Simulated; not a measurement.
**Bands by layer and vacuum level of the (100) face of rock-salt YAs (8-atom slab)**

Aim: the bands that angle-resolved photoemission would see on the (100) face of rock-salt YAs (8-atom slab), and the vacuum level.

Main program and level: unnamed code; DFT, PBEsol, plane-wave PAW, default files, scalar-relativistic, in the first sound run; inputs show where later runs differ.

The database entry behind the starting cell differs from later determinations by our own check (about 0.4 % long), so it need not match the best structure at ambient conditions.

### 1. Set-up

It takes space group Fm-3m (No. 225, cubic). The conventional cell has a = 5.810 Å, b = 5.810 Å, c = 5.810 Å, α = 90.00°, β = 90.00°, γ = 90.00°. Nearest to Y lie 6 As at 2.90 Å. Nearest to As lie 6 Y at 2.90 Å. Farther neighbours are not listed.

### 2. The crystal that the slab is cut from

The crystal itself, as given and without relaxation, is the reference for what the surface changes.

Input file input.yaml:

```yaml
crystal:
  lattice:
    - [0.0, 2.905, 2.905]
    - [2.905, 0.0, 2.905]
    - [2.905, 2.905, 0.0]
  atoms:
    - { symbol: "Y", position: [0.5, 0.5, 0.5] }
    - { symbol: As, position: [0.0, 0.0, 0.0] }
kpoints:
  mp_grid: { grid: [8, 8, 8] }
scf:
  occupations: { method: fermi_dirac, width: 0.05 }
  n_extra_bands: 4
hamiltonian:
  xc: pbesol
  pseudopotentials: { kind: paw }
output:
  forces: true
  stress: true
```

The run is started by

```bash
dft run input.yaml --threads 4 --pin off --max-ram 8192MiB --backend cpu --events-out ev --progress --plain --runs-dir out
```

Numbers of over 12 decimals in the logs are rounded to 6 here.

Log:

```text
scf.n_extra_bands = 4 over 13 filled bands (N_el = 26.0): the run solves 17 bands
Engine: dft, aarch64-unknown-linux-gnu
Pseudopotentials: kind: paw
Pseudopotential: Y, paw, valence charge 11, recommended cutoff 420 eV (normal), Y.paw
Pseudopotential: As, paw, valence charge 15, recommended cutoff 420 eV (normal), As.paw
Functional definition: PBEsol
  exchange = pbesol_x
  correlation = pbesol_c
Crystal: 2 atoms, lattice volume = 49.031 Å³
Basis set: ecut = 420 eV, 941 PW (Γ), exchange–correlation on 60×60×60 points (8 copies of the dense FFT grid, shifted against one another)
Bands: 17, of which v1, the nominal top of the filled ones, is band 13 counted from 1 (12 counted from 0)
Symmetry: 48 space group operations
Space group: Fm-3m (ITA 225), of the structure as read, at distance tolerance 3.7e-5 Å
k-points: 29 of 512
Non-local potential: Y, projectors of the file, l = 0: 3, l = 1: 2, l = 2: 2, l = 3: 1
Non-local potential: As, projectors of the file, l = 0: 2, l = 1: 2, l = 2: 3, l = 3: 1
PAW form: soft (Blöchl's): semilocal exchange-correlation on the pseudo side does not see the compensation charge
PAW frozen core: Y, regenerated for the run's functional, and the local potential with it (the file was generated under x = pbe(κ = 0.804, μ = 0.219515), c = pbe(β = 0.066725))
PAW frozen core: As, regenerated for the run's functional, and the local potential with it (the file was generated under x = pbe(κ = 0.804, μ = 0.219515), c = pbe(β = 0.066725))
PAW one-centre angular grid: Y, 590 points (default); XC on 64 Gauss nodes
PAW one-centre angular grid: As, 590 points (default); XC on 64 Gauss nodes
Initial density: superposition of atomic densities (neutral atoms: chi_scale 0, normalization atom), corrected by the library's trained network
Initial wavefunctions: pseudopotential atomic-orbital guess
Functional: x = pbesol(κ = 0.804, μ = 0.123457), c = pbesol(β = 0.046)
SCF iter   1: F=—  HF=-8611.271560 eV  |F-HF|=—  |Δ(HF+E_count)|=         —  Δρ=2.05e-3  dr2=2.08e-3  ethr=1.77e-3  ⟨swp⟩=5.9  Hψ=2290  notcnv=0
preconditioner: auto → none  [insulator: Δε(μ)=0.388 eV  Ē_g=7.368 eV  σ=0.050 eV  W_gap=0.55  n_scr=14 (ndim 8)  ℏωp=15.0 eV  f_vac=0.000  D(μ)=0.28/eV (n_scr^D=0)  ε∞_Penn≈5.1]
SCF iter   2: F=—  HF=-8611.270416 eV  |F-HF|=—  |Δ(HF+E_count)|=   1.14e-3  Δρ=8.78e-4  dr2=1.95e-4  ethr=8.01e-6  ⟨swp⟩=2.0  Hψ=1070  notcnv=0
SCF iter   3: F=—  HF=-8611.270410 eV  |F-HF|=—  |Δ(HF+E_count)|=   5.79e-6  Δρ=4.20e-4  dr2=5.20e-5  ethr=7.49e-7  ⟨swp⟩=3.0  Hψ=852  notcnv=0
SCF iter   4: F=—  HF=-8611.270413 eV  |F-HF|=—  |Δ(HF+E_count)|=   3.32e-6  Δρ=9.60e-5  dr2=2.59e-6  ethr=2.00e-7  ⟨swp⟩=2.0  Hψ=606  notcnv=0
iter 5 did not close the SCF: its close was put off for the readings that it lacked (scf_convergence_deferred on its scf_iter line)
SCF iter   5: F=-8611.270414 eV  HF=-8611.270414 eV  |F-HF|=1.22e-8  |Δ(HF+E_count)|=   1.46e-7  Δρ=1.24e-5  dr2=3.21e-8  ethr=9.94e-9  ⟨swp⟩=2.0  Hψ=597  notcnv=0
SCF iter   6: F=-8611.270414 eV  HF=-8611.270414 eV  |F-HF|=1.78e-10  |Δ(HF+E_count)|=   1.66e-8  Δρ=2.98e-6  dr2=1.27e-9  ethr=1.23e-10  ⟨swp⟩=1.8  Hψ=1517  notcnv=0
SCF 1 converged in 6 iterations: F = -8611.270414 eV  dr2 = 1.27e-9
  greatest PAW one-centre occupation: 0.999 electrons in one spin orbital (limit 2), on the As atom at site 1 (counted from 0), in its partial waves of l = 2
SCF converged after 6 iterations
Free energy (F): -8611.270414 eV
Harris-Foulkes:  -8611.270414 eV  (|F-HF|=1.78e-10)
Internal energy: -8611.268180 eV  (E = F + TS)
E sigma→0 (E₀):  -8611.269297 eV
Entropy (-TS):   -0.002233 eV (-1.117 meV/atom)
Fermi energy:    10.315414 eV
--- Per-component energies (eV) ---
  E_band       = -324.352039
  E_kinetic    = 409.359942
  E_local      = -2335.848028  (includes V_loc(G=0)·N_el)
  E_nonlocal   = -617.304761
  E_hartree    = 1161.248431
  E_xc         = -251.848671
  E_vxc        = -279.361503  (∫ρ·V_xc dr)
  E_paw        = -4566.515472  (= ΣΔE_a)
  E_vpaw       = 176.305170  (= ΣTr[D̂ρ^β])
  E_aug_tail   = 0.000011  (compensation charges beyond the density's cutoff)
  E_ewald      = -2411.474835
  E_core_change = 1.115201  (= ΣΔE_core)
  E_smearing   = -0.002233  (= −TS)
  E_closure    = 0.000000  (closes the sum)
  Σ components = -8611.270414   (vs F -8611.270414, Δ=0.00e0)
--- Forces (eV/Å), atoms counted from 1 ---
  atom   1  Y      0.00000000    -0.00000000     0.00000000
  atom   2  As    -0.00000000     0.00000000     0.00000000
  max |Σ_I F_I| component: 3.78e-29 eV/Å
--- Stress (GPa, compression-positive) ---
       -2.493147      -0.000000       0.000000
       -0.000000      -2.493147       0.000000
        0.000000      -0.000000      -2.493147
  P = ⅓ Tr σ = -2.4931 GPa (-24.931 kbar)
```

Elapsed: 0.96 s, on 4 threads of Arm Neoverse V2, shared host; peak memory 0.34 GiB; 1.8 s of CPU time.

In the SCF lines HF is the Harris–Foulkes energy and dr2 the Hartree energy of the density residual, in eV; the loop may stop once dr2 is under the threshold and the program's other checks hold. Hψ counts applications of the Hamiltonian.

This step gave:

- free energy: -8611.2704 eV
- energy at zero smearing: -8611.2693 eV
- smearing term TS: 0.002233 eV
- Fermi energy: 10.32 eV
- symmetry operations: 48
- pressure: -2.493 GPa

At -2.5 GPa the cell is away from the equilibrium volume of this level: left free, it would shrink.

### 3. Relaxation

System of this step: YAs. The cell holds 8 atoms: 4 As and 4 Y. Its edges and angles: a = 4.108 Å, b = 5.810 Å, c = 24.715 Å, α = 90.0°, β = 90.0°, γ = 135.0°. It derives from YAs. How the cell was made: stoichiometric; both faces alike. Regions: L1, 2 atoms (1 As and 1 Y); L2, 2 atoms (1 As and 1 Y); L3, 2 atoms (1 As and 1 Y); rest, 2 atoms (1 As and 1 Y). Vacuum lies along c.

The cut or typed positions aren't at rest, and spectra shift with geometry, so the relaxation comes first. 4 atoms are held to stand for the bulk.

Input file input.yaml:

```yaml
crystal:
  lattice:
    - [4.1082903987, 0.0, 0.0]
    - [-4.1082903987, 4.1082903987, 0.0]
    - [0.0, 0.0, 24.715]
  atoms:
    - { symbol: As, position: [1.0, 1.0, 0.676309933] }
    - { symbol: "Y", position: [1.0, 0.5, 0.676309933] }
    - { symbol: As, position: [1.0, 0.5, 0.558769978] }
    - { symbol: "Y", position: [1.0, 1.0, 0.558769978] }
    - { symbol: As, position: [1.0, 1.0, 0.441230022] }
    - { symbol: "Y", position: [1.0, 0.5, 0.441230022] }
    - { symbol: As, position: [1.0, 0.5, 0.323690067] }
    - { symbol: "Y", position: [1.0, 1.0, 0.323690067] }
kpoints:
  mp_grid: { grid: [10, 10, 1] }
scf:
  occupations: { method: fermi_dirac, width: 0.05 }
  n_extra_bands: 8
hamiltonian:
  xc: pbesol
  pseudopotentials: { kind: paw }
output:
  forces: true
  write_potential: true
  volumetric_format: []
relax:
  f_tol: 0.03
  max_steps: 45
  constraints: [{ sites: [2, 3, 4, 5] }]
```

Log:

```text
[...]
Crystal: 8 atoms, lattice volume = 417.141 Å³
Basis set: ecut = 420 eV, 8171 PW (Γ), exchange–correlation on 60×80×360 points (8 copies of the dense FFT grid, shifted against one another)
Bands: 60, of which v1, the nominal top of the filled ones, is band 52 counted from 1 (51 counted from 0)
Symmetry: 16 space group operations
[...]
k-points: 21 of 100
[...]
SCF iter   1: F=—  HF=-34443.310879 eV  |F-HF|=—  |Δ(HF+E_count)|=         —  Δρ=1.56e-3  dr2=1.18e-2  ethr=1.77e-3  ⟨swp⟩=6.7  Hψ=4611  notcnv=0  defer=1
[...]
SCF iter   6: F=-34443.309571 eV  HF=-34443.309573 eV  |F-HF|=1.62e-6  |Δ(HF+E_count)|=   5.47e-6  Δρ=1.20e-5  dr2=2.14e-6  ethr=1.03e-8  ⟨swp⟩=11.7  Hψ=10959  notcnv=0
SCF 1 converged in 6 iterations: F = -34443.309571 eV  dr2 = 2.14e-6
[...]
relax step   1: F+E_penalty+E_count = -34443.30957090 eV  Δ(F+E_penalty+E_count) = +0.000e0 eV  max|allowed force component| = 8.253e-1 eV/Å  Δτ_max = 0.0000 Å  (6 SCF iters, dr2 threshold 2.25e-5 eV, accepted)
[...]
iter 1 solved again at ethr=2.33e-4 eV; its pass at ethr=3.10e-3 eV (dr2=2.42e-1 eV) is discarded
[...]
SCF iter   6: F=-34443.373538 eV  HF=-34443.373536 eV  |F-HF|=1.62e-6  |Δ(HF+E_count)|=   5.44e-7  Δρ=2.12e-5  dr2=2.50e-6  ethr=4.09e-8  ⟨swp⟩=12.8  Hψ=12426  notcnv=0
SCF 2 converged in 6 iterations: F = -34443.373538 eV  dr2 = 2.50e-6
relax step   2: F+E_penalty+E_count = -34443.37353765 eV  Δ(F+E_penalty+E_count) = -6.397e-2 eV  max|allowed force component| = 6.388e-1 eV/Å  Δτ_max = 0.1968 Å  (6 SCF iters, dr2 threshold 4.26e-5 eV, accepted)
SCF iter   1: F=—  HF=-34443.435632 eV  |F-HF|=—  |Δ(HF+E_count)|=         —  Δρ=1.83e-3  dr2=4.60e-2  ethr=3.62e-4  ⟨swp⟩=5.2  Hψ=2456  notcnv=0  defer=40
[...]
SCF iter   5: F=-34443.430451 eV  HF=-34443.430454 eV  |F-HF|=3.86e-6  |Δ(HF+E_count)|=   7.27e-6  Δρ=2.16e-5  dr2=6.69e-6  ethr=2.45e-8  ⟨swp⟩=13.5  Hψ=13475  notcnv=0
SCF 3 converged in 5 iterations: F = -34443.430451 eV  dr2 = 6.69e-6
[...]
relax step   3: F+E_penalty+E_count = -34443.43045061 eV  Δ(F+E_penalty+E_count) = -5.691e-2 eV  max|allowed force component| = 2.170e-2 eV/Å  Δτ_max = 0.0668 Å  (5 SCF iters, dr2 threshold 2.55e-5 eV, accepted)
[...]
SCF iter   5: F=-34443.430455 eV  HF=-34443.430455 eV  |F-HF|=1.19e-9  |Δ(HF+E_count)|=   3.52e-8  Δρ=3.73e-7  dr2=1.38e-9  ethr=9.62e-11  ⟨swp⟩=9.8  Hψ=7925  notcnv=0
SCF 4 converged in 5 iterations: F = -34443.430455 eV  dr2 = 1.38e-9
relax step   4: F+E_penalty+E_count = -34443.43045512 eV  Δ(F+E_penalty+E_count) = -4.504e-6 eV  max|allowed force component| = 2.074e-2 eV/Å  Δτ_max = 0.0000 Å  (5 SCF iters, accepted)
NSCF: frozen V_eff on 21 k-points
the band table was solved once a step of the walk had ended and its energy, with any forces and stress, was formed, with the checks that follow a solve (6061 applications of the Hamiltonian). They found nothing against the state; the energy, forces and stress were not computed again (output.eigenvalues in the input reference)
WARN: The output density's exchange-correlation potential varies sharply where the density is thin. Do not read a vacuum level from v_tot or v_xc, or from such a field of the output density. On a cell that repeats whose density bears no net charge and no dipole along the vacuum's axis use v_es (v_loc + v_h of the components); under efield.dipole_correction with no amplitude use v_es + v_field, which holds any externa [...]
SCF converged after 5 iterations
Free energy (F): -34443.430455 eV
[...]
Internal energy: -34443.423020 eV  (E = F + TS)
E sigma→0 (E₀):  -34443.426738 eV
Entropy (-TS):   -0.007435 eV (-0.929 meV/atom)
Fermi energy:    2.812825 eV
[...]
--- Forces (eV/Å), atoms counted from 1 ---
  atom   1  As     0.00000000     0.00000000    -0.02073715
  atom   2  Y      0.00000000     0.00000000     0.01602905
  atom   3  As     0.00000000     0.00000000    -0.28715369
  atom   4  Y      0.00000000     0.00000000     0.01279300
  atom   5  As     0.00000000     0.00000000     0.28715369
  atom   6  Y      0.00000000     0.00000000    -0.01279300
  atom   7  As     0.00000000     0.00000000     0.02073715
  atom   8  Y      0.00000000     0.00000000    -0.01602905
  max |Σ_I F_I| component: 5.55e-17 eV/Å
--- Band table (eV; the first three rows and the last of 21) ---
  k-point 0: bands = [... 48 lower, 2.3840, 2.7903, 2.7903, 2.8219, 3.0853, 3.0853, 3.4895, 3.9852, ... 4 higher]
  k-point 1: bands = [... 48 lower, 2.2319, 2.3916, 2.5251, 2.7199, 3.0111, 3.3729, 3.9123, 4.3148, ... 4 higher]
  k-point 2: bands = [... 48 lower, 1.6211, 1.8733, 2.0192, 2.1147, 3.7350, 4.0484, 4.3614, 4.5320, ... 4 higher]
  k-point 20: bands = [... 48 lower, 1.5843, 1.5843, 2.2318, 2.2318, 2.7905, 2.7905, 4.3661, 4.3661, ... 4 higher]
--- Relaxed structure (4 steps of the walk, 4 accepted, 0 SCFs on fresh bases) ---
  F+E_penalty+E_count = -34443.43045512 eV   max|allowed force component| = 2.074e-2 eV/Å
  atoms:
    - { symbol: As, position: [1.0, 1.0, 0.677364] }
    - { symbol: Y, position: [1.0, 0.5, 0.671049] }
    - { symbol: As, position: [1.0, 0.5, 0.558769978] }
    - { symbol: Y, position: [1.0, 1.0, 0.558769978] }
    - { symbol: As, position: [1.0, 1.0, 0.441230] }
    - { symbol: Y, position: [1.0, 0.5, 0.441230] }
    - { symbol: As, position: [1.0, 0.5, 0.322636] }
    - { symbol: Y, position: [1.0, 1.0, 0.328951] }
```

Elapsed: 25 s, on 4 threads; peak memory 1.1 GiB.

Step by step:

```
step  energy less that of the first step (eV)  largest force component (eV/Å)
   1                                   0.0000                          0.8253
   2                                  -0.0640                          0.6388
   3                                  -0.1209                          0.0217
   4                                  -0.1209                          0.0207
```

The run keeps the 16 symmetry operations that it works with, so distortions that break them were not tested.

The atoms that moved most (Å):

```
atom     dx     dy      dz  length
  Y2  0.000  0.000  -0.130   0.130
  Y8  0.000  0.000   0.130   0.130
 As7  0.000  0.000  -0.026   0.026
 As1  0.000  0.000   0.026   0.026
```

Numbers from this step:

| Property | Result |
| --- | --- |
| free energy | -34443.4305 eV |
| energy at zero smearing | -34443.4267 eV |
| smearing term TS | 0.007435 eV |
| Fermi energy | 2.813 eV |
| symmetry operations | 16 |
| work function, upper face | 4.026 eV |
| work function, lower face | 4.026 eV |

The relaxation ends 15 meV an atom lower, with a largest force component of 0.021 eV/Å on the free atoms.

### 4. Bands by layer

The main run: bands along the zone's path, each state's share in the top and middle regions, the DOS and the planar potential.

Input file input.yaml:

```yaml
crystal:
  lattice:
    - [4.1082903987, 0.0, 0.0]
    - [-4.1082903987, 4.1082903987, 0.0]
    - [0.0, 0.0, 24.715]
  atoms:
    - { symbol: As, position: [1.0, 1.0, 0.6773638673] }
    - { symbol: "Y", position: [1.0, 0.5, 0.6710485277] }
    - { symbol: As, position: [1.0, 0.5, 0.558769978] }
    - { symbol: "Y", position: [1.0, 1.0, 0.558769978] }
    - { symbol: As, position: [1.0, 1.0, 0.441230022] }
    - { symbol: "Y", position: [1.0, 0.5, 0.441230022] }
    - { symbol: As, position: [1.0, 0.5, 0.3226361327] }
    - { symbol: "Y", position: [1.0, 1.0, 0.3289514723] }
kpoints:
  mp_grid: { grid: [14, 14, 1] }
scf:
  occupations: { method: fermi_dirac, width: 0.05 }
  n_extra_bands: 8
hamiltonian:
  xc: pbesol
  pseudopotentials: { kind: paw }
output:
  forces: true
  write_potential: true
  volumetric_format: []
  efg: { contact_densities: true }
  dos:
    projected: true
    de: 0.05
    e_range: [-30, 12]
    method: { smearing: { sigma: 0.15, scheme: gaussian } }
  eigenstates:
    kpoints:
      - [0.5, 0.0, 0.0]
      - [0.45833333, 0.0, 0.0]
      - [0.41666667, 0.0, 0.0]
      - [0.375, 0.0, 0.0]
      - [0.33333333, 0.0, 0.0]
      - [0.29166667, 0.0, 0.0]
      # [... 29 more points ...]
      - [0.05555556, 0.05555556, 0.0]
      - [0.02777778, 0.02777778, 0.0]
    e_range: [-8.0, 4.0]
    unfold:
      supercell_matrix: [[1, 0, 0], [0, 1, 0], [0, 0, 1]]
      layers:
        axis: 3
        edges: [0.161845, 0.38246, 0.470615, 0.529385, 0.61754, 0.838155]
```

Log:

```text
[...]
Y: output.efg is read without spin–orbit coupling, which moves field gradients at and beside such atoms by some per cent and up to a factor of two; PAW files take it under magnetization.noncollinear and magnetization.spin_orbit
[...]
Crystal: 8 atoms, lattice volume = 417.141 Å³
Basis set: ecut = 420 eV, 8171 PW (Γ), exchange–correlation on 60×80×360 points (8 copies of the dense FFT grid, shifted against one another)
Bands: 60, of which v1, the nominal top of the filled ones, is band 52 counted from 1 (51 counted from 0)
Symmetry: 16 space group operations
[...]
k-points: 36 of 196
[...]
SCF iter   1: F=—  HF=-34443.431460 eV  |F-HF|=—  |Δ(HF+E_count)|=         —  Δρ=1.63e-3  dr2=2.24e-2  ethr=1.77e-3  ⟨swp⟩=7.0  Hψ=7977  notcnv=0  defer=2
[...]
SCF iter   7: F=-34443.428922 eV  HF=-34443.428922 eV  |F-HF|=9.79e-9  |Δ(HF+E_count)|=   5.35e-8  Δρ=2.08e-6  dr2=3.21e-8  ethr=9.62e-11  ⟨swp⟩=17.8  Hψ=15727  notcnv=0
SCF 1 converged in 7 iterations: F = -34443.428922 eV  dr2 = 3.21e-8
[...]
SCF converged after 7 iterations
Free energy (F): -34443.428922 eV
[...]
Internal energy: -34443.420737 eV  (E = F + TS)
E sigma→0 (E₀):  -34443.424830 eV
Entropy (-TS):   -0.008185 eV (-1.023 meV/atom)
Fermi energy:    2.816974 eV
[...]
--- Forces (eV/Å), atoms counted from 1 ---
  atom   1  As    -0.00000000     0.00000000    -0.02098176
  atom   2  Y      0.00000000     0.00000000     0.01582558
  atom   3  As     0.00000000     0.00000000    -0.28893472
  atom   4  Y      0.00000000     0.00000000     0.00978613
  atom   5  As     0.00000000     0.00000000     0.28893472
  atom   6  Y      0.00000000     0.00000000    -0.00978613
  atom   7  As    -0.00000000     0.00000000     0.02098176
  atom   8  Y      0.00000000     0.00000000    -0.01582558
  max |Σ_I F_I| component: 5.55e-17 eV/Å
--- PAW observables at the nuclei: V_zz in 10²¹ V/m², potentials from the cell's mean, atoms counted from 1 ---
  atom   1  As V_zz =    +3.962489   η = 0.0000   by run symmetry: allowed
            electrostatic potential = -4509.461247 V   contact ρ = 235048.849205 e/Å³
  atom   2  Y  V_zz =   +10.035413   η = 0.0000   by run symmetry: allowed
            electrostatic potential = -5707.043094 V   contact ρ = 443147.149754 e/Å³
  atom   3  As V_zz =    -1.820294   η = 0.0000   by run symmetry: allowed
            electrostatic potential = -4509.230554 V   contact ρ = 235045.754476 e/Å³
  atom   4  Y  V_zz =    -1.337738   η = 0.0000   by run symmetry: allowed
            electrostatic potential = -5707.262380 V   contact ρ = 443146.323693 e/Å³
  atom   5  As V_zz =    -1.820294   η = 0.0000   by run symmetry: allowed
            electrostatic potential = -4509.230554 V   contact ρ = 235045.754476 e/Å³
  atom   6  Y  V_zz =    -1.337738   η = 0.0000   by run symmetry: allowed
            electrostatic potential = -5707.262380 V   contact ρ = 443146.323693 e/Å³
  atom   7  As V_zz =    +3.962489   η = 0.0000   by run symmetry: allowed
            electrostatic potential = -4509.461247 V   contact ρ = 235048.849205 e/Å³
  atom   8  Y  V_zz =   +10.035413   η = 0.0000   by run symmetry: allowed
            electrostatic potential = -5707.043094 V   contact ρ = 443147.149754 e/Å³
--- Band table (eV; the first three rows and the last of 36) ---
  k-point 0: bands = [... 48 lower, 2.3865, 2.7890, 2.7890, 2.8226, 3.0846, 3.0846, 3.4898, 3.9869, ... 4 higher]
  k-point 1: bands = [... 48 lower, 2.3983, 2.6436, 2.6484, 2.8289, 2.8772, 3.1953, 3.7527, 4.1902, ... 4 higher]
  k-point 2: bands = [... 48 lower, 1.9814, 2.0403, 2.3129, 2.4581, 3.3128, 3.6558, 4.1575, 4.3887, ... 4 higher]
  k-point 35: bands = [... 48 lower, 1.5843, 1.5843, 2.2309, 2.2309, 2.7914, 2.7914, 4.3671, 4.3671, ... 4 higher]
```

Elapsed: 24 s, on 4 threads; peak memory 1.4 GiB.

Numbers from this step:

| Quantity | Value |
| --- | --- |
| free energy | -34443.4289 eV |
| energy at zero smearing | -34443.4248 eV |
| smearing term TS | 0.008185 eV |
| Fermi energy | 2.817 eV |
| zero of energy | Fermi level |
| share of occupied states in no projected shell | 0.0033 of the occupied states in the window |
| DOS at the Fermi level | 0.9737 states/eV/cell |
| work function, upper face | 4.021 eV |
| work function, lower face | 4.021 eV |

[end of part 1 of 4]

[Logs are printed without paths, hosts, clocks, repeated set-up lines and the standing remarks that a program may print on its own settings, such as how far it seeks lower states.]

[Hosts, paths, dates, database ids (printed as entryN), source tags and the programs' standing remarks are cut or masked in the printed files.]

[Maps of the electrostatic potential energy from the program leave out the sawtooth potential of an applied field or a dipole correction, so their vacuum need not be flat; work functions include it.]
